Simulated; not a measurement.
# Magnetic state of EuHfO3 from several starts, part 2 of 2

A self-consistent run ends on one state, which hangs on the start. Several orders of EuHfO3 are therefore started and their energies compared.

Plane-wave spin-polarised DFT; first run at PBEsol with U = 6 eV on Eu f; each input names its own settings.

So far. Step 2 (Order 1, typed as ferro +): The run ends ferromagnetic, with moments up to 6.88 μB. Step 3 (Run 2 (antiferro q=(1/2,1/2,1/2) +−)): The run ends antiferromagnetic, with moments up to 6.88 μB, 0.246 meV an atom above the first run in free energy.

### Step 4. Start 3: antiferro q=(0,0,1/2) +−

Level of this step: PBEsol with U = 6 eV on Eu f; plane-wave spin-polarised DFT, collinear, default PAW files, self-consistent single point.

A self-consistent run from these starting moments shows which magnetic state they lead to.

The cell is doubled to 10 atoms to hold this order.

This run holds the same structure in another cell (a 8.195 → 4.098 Å, b 5.795 → 4.098 Å, c 5.795 → 8.195 Å, α 60.0 → 90.0°, β 45.0 → 90.0°, γ 45.0 → 90.0°).

input.yaml reads:

```yaml
crystal:
  lattice:
    - [4.0976867235, 0.0, 0.0]
    - [0.0, 4.0976867235, 0.0]
    - [0.0, 0.0, 8.195373447]
  atoms:
    - { symbol: Eu, position: [0.5, 0.5, 0.25], spin: 7.0 }
    - { symbol: Eu, position: [0.5, 0.5, 0.75], spin: -7.0 }
    - { symbol: Hf, position: [0.0, 0.0, 0.0] }
    - { symbol: Hf, position: [0.0, 0.0, 0.5] }
    - { symbol: O, position: [0.5, 0.0, 0.0] }
    - { symbol: O, position: [0.5, 0.0, 0.5] }
    - { symbol: O, position: [0.0, 0.5, 0.0] }
    - { symbol: O, position: [0.0, 0.5, 0.5] }
    - { symbol: O, position: [0.0, 0.0, 0.25] }
    - { symbol: O, position: [0.0, 0.0, 0.75] }
magnetization:
  spin_polarized: true
kpoints:
  mp_grid: { grid: [8, 8, 4] }
hamiltonian:
  xc: pbesol
  hubbard:
    sites: [{ species: Eu, l: f, u_eff: 6.0 }]
    projectors: ortho-atomic
scf:
  occupations: { method: fermi_dirac, width: 0.05 }
  lower_state_search: "off"
checkpoint:
  write: ground.run
  compress: false
  write_wavefunctions: false
  write_every: 100000
```

Command:

```bash
dft run input.yaml --threads 4 --pin off --max-ram 8192MiB --backend cpu --events-out ev --progress --plain --runs-dir out
```

Numbers of over 12 decimals in the logs are rounded to 6 here.

The program printed:

```text
[...]
Crystal: 10 atoms, lattice volume = 137.609 Å³
Basis set: ecut = 420 eV, 2699 PW (Γ)
Bands: 82, of which v1, the nominal top of the filled ones, is band 61 counted from 1 (60 counted from 0)
Symmetry: 16 space group operations
[...]
k-points: 45 of 256
[...]
Starting moments: Σ|m| = 14 μB on 2 of 10 sites
[...]
Free energy (F): -51907.347270 eV
[...]
Internal energy: -51907.347270 eV  (E = F + TS)
E sigma→0 (E₀):  -51907.347270 eV
Fermi energy:    14.684469 eV
[...]
Occupation matrices written to <dir>
[key lines of the parts left out:]
SCF converged after 16 iterations
Magnetization: 0.0000 μB (61.0000 up, 61.0000 down)
```

The job ended after 8.7 s (4 threads of Intel Xeon 6975P-C (Granite Rapids), shared host; peak memory 1.2 GiB; 33 s of CPU time).

Site moment by atom:

```
atom  site moment (μB)
 Eu1              6.88
 Eu2             -6.88
 Hf3              0.00
 Hf4              0.00
  O5              0.00
  O6              0.00
  O7              0.00
  O8              0.00
  O9             -0.02
 O10              0.02
```

The run ends antiferromagnetic, with moments up to 6.88 μB, 0.223 meV an atom above the first run in free energy.

### Step 5. Run 4 (antiferro q=(0,1/2,1/2) +−)

A self-consistent run from these starting moments shows which magnetic state they lead to.

The cell is doubled to 10 atoms to hold this order.

This run holds the same structure in another cell (b 4.098 → 8.195 Å, c 8.195 → 5.795 Å, α 90.0 → 45.0°).

input.yaml, the sections that differ from step 4:

```yaml
crystal:
  lattice:
    - [4.0976867235, 0.0, 0.0]
    - [0.0, 8.195373447, 0.0]
    - [0.0, 4.0976867235, 4.0976867235]
  atoms:
    - { symbol: Eu, position: [0.5, 0.0, 0.5], spin: 7.0 }
    - { symbol: Eu, position: [0.5, 0.5, 0.5], spin: -7.0 }
    - { symbol: Hf, position: [0.0, 0.0, 0.0] }
    - { symbol: Hf, position: [0.0, 0.5, 0.0] }
    - { symbol: O, position: [0.5, 0.0, 0.0] }
    - { symbol: O, position: [0.5, 0.5, 0.0] }
    - { symbol: O, position: [0.0, 0.25, 0.0] }
    - { symbol: O, position: [0.0, 0.75, 0.0] }
    - { symbol: O, position: [0.0, 0.75, 0.5] }
    - { symbol: O, position: [0.0, 0.25, 0.5] }
kpoints:
  mp_grid: { grid: [8, 4, 8] }
# magnetization, hamiltonian, scf, checkpoint: as in step 4
```

The program printed:

```text
[...]
Crystal: 10 atoms, lattice volume = 137.609 Å³
Basis set: ecut = 420 eV, 2713 PW (Γ)
Bands: 82, of which v1, the nominal top of the filled ones, is band 61 counted from 1 (60 counted from 0)
Symmetry: 16 space group operations
[...]
k-points: 45 of 256
[...]
Starting moments: Σ|m| = 14 μB on 2 of 10 sites
[...]
Free energy (F): -51907.346519 eV
[...]
Internal energy: -51907.346519 eV  (E = F + TS)
E sigma→0 (E₀):  -51907.346519 eV
Fermi energy:    14.685676 eV
[...]
Occupation matrices written to <dir>
[key lines of the parts left out:]
SCF converged after 16 iterations
Magnetization: 0.0000 μB (61.0000 up, 61.0000 down)
```

It took 8.3 s on 4 threads; peak memory 1.3 GiB.

The run ends antiferromagnetic, with moments up to 6.88 μB, 0.298 meV an atom above the first run in free energy.

### Step 6. The states side by side

Lowest of the starts tried; no proof of the ground state. Ranking, by row:

```
                 typed order        final state  order kept  energy over the lowest (meV an atom)  energy (meV a magnetic atom)  largest moment (μB)  net moment (μB a cell)  atoms
                     ferro +      ferromagnetic         yes                                     0                             0                6.883                       7      5
    antiferro q=(0,0,1/2) +-  antiferromagnetic         yes                                 0.223                         1.115                6.882                       0     10
antiferro q=(1/2,1/2,1/2) +-  antiferromagnetic         yes                                 0.246                          1.23                6.881                       0     10
  antiferro q=(0,1/2,1/2) +-  antiferromagnetic         yes                                 0.298                         1.491                6.882                       0     10
```

### Step 7. Check by the couplings

Couplings from a run on the lowest state (constrained moments), the nearest shells, then any above a tenth of the largest J:

```
 pair  distance (Å)  mean J (meV)  range within the shell (meV)
Eu–Eu          4.10         0.159                             0
Eu–Eu          5.79        0.0548                             0
Eu–Eu          7.10        0.0014                             0
Eu–Eu          8.20       -1.1e-4                             0
Eu–Eu          9.16        2.4e-4                             0
```

With E = −Σ J e·e over ordered pairs, summed pair by pair out to 10.04 Å, the orders cost (meV a magnetic atom):

```
                 typed order  self-consistent  from the couplings
                     ferro +              0.0                 0.0
    antiferro q=(0,0,1/2) +-              1.1                 1.5
antiferro q=(1/2,1/2,1/2) +-              1.2                 1.9
  antiferro q=(0,1/2,1/2) +-              1.5                 2.2
```

### Step 8. Summary of results

```yaml
lowest_state_found: ferromagnetic (typed ferro +)
largest_site_moment_in_that_state: 6.88 μB
net_moment_a_cell_in_that_state: 7 μB
next_state: antiferromagnetic, 1.11 meV a magnetic atom higher
```

What this shows: Of the runs that finished, the ferromagnetic state from the start «ferro +» lies lowest, with moments up to 6.88 μB, 1.1 meV a magnetic atom below the next, an antiferromagnetic state. The two lowest states lie so close that the mesh, the functional or spin–orbit coupling could swap them. The moments on Eu change by no more than 1 % between the orders, so they keep their size. The couplings rank the orders as the self-consistent runs do; the largest miss is 0.707 meV, on an order at 1.23 meV.

What this leaves open: Only 4 distinct collinear end states were compared; further patterns, canted and longer-period orders are not in the ranking. The cell is a computed entry of a database, at its computed volume; whether it is the phase that this substance takes at low temperature was not checked, so the results belong to this structure alone. The program's own search for lower states was off in the run that this rests on. The 4f shell is half filled, so it carries no orbital moment to first order.

[Logs and program files are shortened in this print: banners, set-up blocks, solver, clock and traceback lines can be left out without a mark of their own.]

[Logs are printed without paths, hosts, clocks, repeated set-up lines and the standing remarks that a program may print on its own settings, such as how far it seeks lower states.]

[Hosts, paths, dates, database ids (printed as entryN), source tags and the programs' standing remarks are cut or masked in the printed files.]

[Where a cell is said to come from a database of computed structures, the database is the Materials Project.]
